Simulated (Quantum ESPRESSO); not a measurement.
# Magnetic state of ZrMnP from several starts, part 3 of 3

Wanted: the moments of ZrMnP and the energy of each order that was tried.

Quantum ESPRESSO 7.5; PBEsol; plane waves with GBRV 1.5 PBEsol potentials, no spin-orbit coupling.

So far, absolute magnetization (μB): step 2 (run 1, typed as ferro ++++) 9.39; step 3 (run 2 (antiferro +−−+)) 9.25; step 4 (run 3, typed as antiferro +−+−) 8.78; step 6 (the lowest state again, with its states saved) 9.38.

## Step 7: Another way to count moments

Level of this step: PBEsol; plane waves with GBRV 1.5 PBEsol potentials, no spin-orbit coupling, projections on orthogonalised atomic orbitals (Quantum ESPRESSO).

projwfc.x projects the saved states on orthogonalised atomic orbitals of the pseudopotential files.

The log of the run:

```text
[banner, memory and clock lines left out]
Program PROJWFC v.7.5 starts

     [... lines left out ...]
     IMPORTANT: XC functional enforced from input :
     Exchange-correlation= PBESOL
                           (   1   4  10   8   0   0   0)
     Any further DFT definition will be discarded
     Please, verify this is what you really want

     G-vector sticks info

     Check: negative core charge=   -0.000029

     negative rho (up, down):  1.233E-01 1.224E-01

     Gaussian broadening (read from input): ngauss,degauss=   0    0.010000

     Calling projwave ....

  Problem Sizes
  natomwfc =          120
  nbnd     =           92
  nkstot   =           90
  npwx     =         5152
  nkb      =          216

     Atomic states used for projection
     (read from pseudopotential files):

     state #   1: atom   1 (Zr ), wfc  1 (l=0 m= 1)
     state #   2: atom   1 (Zr ), wfc  2 (l=1 m= 1)
     state #   3: atom   1 (Zr ), wfc  2 (l=1 m= 2)
     state #   4: atom   1 (Zr ), wfc  2 (l=1 m= 3)
     state #   5: atom   1 (Zr ), wfc  3 (l=2 m= 1)
     state #   6: atom   1 (Zr ), wfc  3 (l=2 m= 2)
     state #   7: atom   1 (Zr ), wfc  3 (l=2 m= 3)
     state #   8: atom   1 (Zr ), wfc  3 (l=2 m= 4)
     state #   9: atom   1 (Zr ), wfc  3 (l=2 m= 5)
     state #  10: atom   1 (Zr ), wfc  4 (l=0 m= 1)
     state #  11: atom   1 (Zr ), wfc  5 (l=1 m= 1)
     state #  12: atom   1 (Zr ), wfc  5 (l=1 m= 2)
     state #  13: atom   1 (Zr ), wfc  5 (l=1 m= 3)
     state #  14: atom   2 (Zr ), wfc  1 (l=0 m= 1)
[...]
state #  41: atom   4 (Zr ), wfc  2 (l=1 m= 1)
     state #  42: atom   4 (Zr ), wfc  2 (l=1 m= 2)
     state #  43: atom   4 (Zr ), wfc  2 (l=1 m= 3)
     state #  44: atom   4 (Zr ), wfc  3 (l=2 m= 1)
     state #  45: atom   4 (Zr ), wfc  3 (l=2 m= 2)
     state #  46: atom   4 (Zr ), wfc  3 (l=2 m= 3)
     state #  47: atom   4 (Zr ), wfc  3 (l=2 m= 4)
     state #  48: atom   4 (Zr ), wfc  3 (l=2 m= 5)
     state #  49: atom   4 (Zr ), wfc  4 (l=0 m= 1)
     state #  50: atom   4 (Zr ), wfc  5 (l=1 m= 1)
     state #  51: atom   4 (Zr ), wfc  5 (l=1 m= 2)
     state #  52: atom   4 (Zr ), wfc  5 (l=1 m= 3)
     state #  53: atom   5 (Mn ), wfc  1 (l=0 m= 1)
     state #  54: atom   5 (Mn ), wfc  2 (l=1 m= 1)
     state #  55: atom   5 (Mn ), wfc  2 (l=1 m= 2)
     state #  56: atom   5 (Mn ), wfc  2 (l=1 m= 3)
     state #  57: atom   5 (Mn ), wfc  3 (l=0 m= 1)
     state #  58: atom   5 (Mn ), wfc  4 (l=2 m= 1)
     state #  59: atom   5 (Mn ), wfc  4 (l=2 m= 2)
     state #  60: atom   5 (Mn ), wfc  4 (l=2 m= 3)
     state #  61: atom   5 (Mn ), wfc  4 (l=2 m= 4)
     state #  62: atom   5 (Mn ), wfc  4 (l=2 m= 5)
     state #  63: atom   5 (Mn ), wfc  5 (l=1 m= 1)
     state #  64: atom   5 (Mn ), wfc  5 (l=1 m= 2)
     state #  65: atom   5 (Mn ), wfc  5 (l=1 m= 3)
     state #  66: atom   6 (Mn ), wfc  1 (l=0 m= 1)
[...]
state #  93: atom   8 (Mn ), wfc  2 (l=1 m= 1)
     state #  94: atom   8 (Mn ), wfc  2 (l=1 m= 2)
     state #  95: atom   8 (Mn ), wfc  2 (l=1 m= 3)
     state #  96: atom   8 (Mn ), wfc  3 (l=0 m= 1)
     state #  97: atom   8 (Mn ), wfc  4 (l=2 m= 1)
     state #  98: atom   8 (Mn ), wfc  4 (l=2 m= 2)
     state #  99: atom   8 (Mn ), wfc  4 (l=2 m= 3)
     state # 100: atom   8 (Mn ), wfc  4 (l=2 m= 4)
     state # 101: atom   8 (Mn ), wfc  4 (l=2 m= 5)
     state # 102: atom   8 (Mn ), wfc  5 (l=1 m= 1)
     state # 103: atom   8 (Mn ), wfc  5 (l=1 m= 2)
     state # 104: atom   8 (Mn ), wfc  5 (l=1 m= 3)
     state # 105: atom   9 (P  ), wfc  1 (l=0 m= 1)
     state # 106: atom   9 (P  ), wfc  2 (l=1 m= 1)
     state # 107: atom   9 (P  ), wfc  2 (l=1 m= 2)
     state # 108: atom   9 (P  ), wfc  2 (l=1 m= 3)
     state # 109: atom  10 (P  ), wfc  1 (l=0 m= 1)
     state # 110: atom  10 (P  ), wfc  2 (l=1 m= 1)
     state # 111: atom  10 (P  ), wfc  2 (l=1 m= 2)
     state # 112: atom  10 (P  ), wfc  2 (l=1 m= 3)
     state # 113: atom  11 (P  ), wfc  1 (l=0 m= 1)
     state # 114: atom  11 (P  ), wfc  2 (l=1 m= 1)
     state # 115: atom  11 (P  ), wfc  2 (l=1 m= 2)
     state # 116: atom  11 (P  ), wfc  2 (l=1 m= 3)
     state # 117: atom  12 (P  ), wfc  1 (l=0 m= 1)
     state # 118: atom  12 (P  ), wfc  2 (l=1 m= 1)
     state # 119: atom  12 (P  ), wfc  2 (l=1 m= 2)
     state # 120: atom  12 (P  ), wfc  2 (l=1 m= 3)

 [... projections of the bands left out ...]

Lowdin Charges:

     Atom #   1: total charge =  12.2101, s =  2.2130, p =  6.9011, d =  3.0959,
                 spin up      =   6.0138, s =  1.0996,
                 spin up      =   6.0138, p =  3.4405, pz=  1.1490, px=  1.1446, py=  1.1470,
                 spin up      =   6.0138, d =  1.4738, dz2=  0.2881, dxz=  0.2662, dyz=  0.3319, dx2-y2=  0.2715, dxy=  0.3161,
                 spin down    =   6.1962, s =  1.1135,
                 spin down    =   6.1962, p =  3.4606, pz=  1.1601, px=  1.1514, py=  1.1492,
                 spin down    =   6.1962, d =  1.6221, dz2=  0.3183, dxz=  0.3184, dyz=  0.3481, dx2-y2=  0.3038, dxy=  0.3334,
                 polarization =  -0.1824, s = -0.0139, p = -0.0202, d = -0.1483,
     Atom #   2: total charge =  12.2101, s =  2.2130, p =  6.9011, d =  3.0959,
                 spin up      =   6.0138, s =  1.0996,
                 spin up      =   6.0138, p =  3.4405, pz=  1.1490, px=  1.1446, py=  1.1470,
                 spin up      =   6.0138, d =  1.4738, dz2=  0.2881, dxz=  0.2662, dyz=  0.3319, dx2-y2=  0.2715, dxy=  0.3161,
                 spin down    =   6.1962, s =  1.1135,
                 spin down    =   6.1962, p =  3.4606, pz=  1.1601, px=  1.1514, py=  1.1492,
                 spin down    =   6.1962, d =  1.6221, dz2=  0.3183, dxz=  0.3184, dyz=  0.3481, dx2-y2=  0.3038, dxy=  0.3334,
                 polarization =  -0.1824, s = -0.0139, p = -0.0202, d = -0.1483,
     Atom #   3: total charge =  12.2101, s =  2.2130, p =  6.9011, d =  3.0959,
                 spin up      =   6.0138, s =  1.0996,
                 spin up      =   6.0138, p =  3.4405, pz=  1.1490, px=  1.1446, py=  1.1470,
                 spin up      =   6.0138, d =  1.4738, dz2=  0.2881, dxz=  0.2662, dyz=  0.3319, dx2-y2=  0.2715, dxy=  0.3161,
                 spin down    =   6.1962, s =  1.1135,
                 spin down    =   6.1962, p =  3.4606, pz=  1.1601, px=  1.1514, py=  1.1492,
                 spin down    =   6.1962, d =  1.6221, dz2=  0.3183, dxz=  0.3184, dyz=  0.3481, dx2-y2=  0.3038, dxy=  0.3334,
                 polarization =  -0.1824, s = -0.0139, p = -0.0202, d = -0.1483,
     Atom #   4: total charge =  12.2101, s =  2.2130, p =  6.9011, d =  3.0959,
                 spin up      =   6.0138, s =  1.0996,
                 spin up      =   6.0138, p =  3.4405, pz=  1.1490, px=  1.1446, py=  1.1470,
                 spin up      =   6.0138, d =  1.4738, dz2=  0.2881, dxz=  0.2662, dyz=  0.3319, dx2-y2=  0.2715, dxy=  0.3161,
                 spin down    =   6.1962, s =  1.1135,
                 spin down    =   6.1962, p =  3.4606, pz=  1.1601, px=  1.1514, py=  1.1492,
                 spin down    =   6.1962, d =  1.6221, dz2=  0.3183, dxz=  0.3184, dyz=  0.3481, dx2-y2=  0.3038, dxy=  0.3334,
                 polarization =  -0.1824, s = -0.0139, p = -0.0202, d = -0.1483,
     Atom #   5: total charge =  15.4554, s =  2.3090, p =  7.2881, d =  5.8584,
                 spin up      =   8.8180, s =  1.1595,
                 spin up      =   8.8180, p =  3.6518, pz=  1.2203, px=  1.2180, py=  1.2135,
                 spin up      =   8.8180, d =  4.0067, dz2=  0.8035, dxz=  0.7836, dyz=  0.7811, dx2-y2=  0.8561, dxy=  0.7823,
                 spin down    =   6.6374, s =  1.1494,
                 spin down    =   6.6374, p =  3.6363, pz=  1.2161, px=  1.2168, py=  1.2035,
                 spin down    =   6.6374, d =  1.8517, dz2=  0.3527, dxz=  0.3968, dyz=  0.4086, dx2-y2=  0.2316, dxy=  0.4620,
                 polarization =   2.1806, s =  0.0101, p =  0.0155, d =  2.1550,
     Atom #   6: total charge =  15.4554, s =  2.3090, p =  7.2881, d =  5.8584,
                 spin up      =   8.8180, s =  1.1595,
                 spin up      =   8.8180, p =  3.6518, pz=  1.2203, px=  1.2180, py=  1.2135,
                 spin up      =   8.8180, d =  4.0067, dz2=  0.8035, dxz=  0.7836, dyz=  0.7811, dx2-y2=  0.8561, dxy=  0.7823,
                 spin down    =   6.6374, s =  1.1494,
                 spin down    =   6.6374, p =  3.6363, pz=  1.2161, px=  1.2168, py=  1.2035,
                 spin down    =   6.6374, d =  1.8517,
```

Run time: 6 s. Hardware: 4 MPI ranks of AMD EPYC 9R45, shared host; peak memory 0.52 GiB; 25 s of CPU time.

```csv
atom,moment in the sphere (μB),Löwdin moment (μB),Löwdin charge (e)
Zr1,-0.079,-0.182,12.210
Zr2,-0.079,-0.182,12.210
Zr3,-0.079,-0.182,12.210
Zr4,-0.079,-0.182,12.210
Mn5,1.986,2.181,15.455
Mn6,1.986,2.181,15.455
Mn7,1.986,2.181,15.455
Mn8,1.986,2.181,15.455
P9,-0.020,-0.051,4.231
P10,-0.020,-0.051,4.231
P11,-0.020,-0.051,4.231
P12,-0.020,-0.051,4.231
```

## Step 8: Summary of results

```
lowest state found      : ferromagnetic (from ferro ++++)
largest site moment     : 1.99 μB
next state with moments : antiferromagnetic, 23.9 meV a seeded atom higher
```

What this shows: The smearing terms TS of the orders run from 43 to 103 meV a seeded atom, so the differences would change at a smaller width: an order with a larger TS is lowered more by the smearing. The largest moment reads 1.99 μB in the sphere and 2.18 μB by Löwdin projection; a site moment hangs on how space is shared out. Only these 3 starts were compared; other wavevectors, canted and longer-period orders were not. Energies are free energies at an electronic temperature of 1160 K, which lowers moments and differences where the moments are itinerant.

[Logs and program files are shortened in this print: banners, set-up blocks, solver, clock and traceback lines can be left out without a mark of their own.]

[Logs are printed without paths, hosts, clocks, repeated set-up lines and the standing remarks that a program may print on its own settings, such as how far it seeks lower states.]

[Hosts, paths, dates, database ids (printed as entryN), source tags and the programs' standing remarks are cut or masked in the printed files.]

[Where a cell is said to come from a database of computed structures, the database is the Materials Project.]
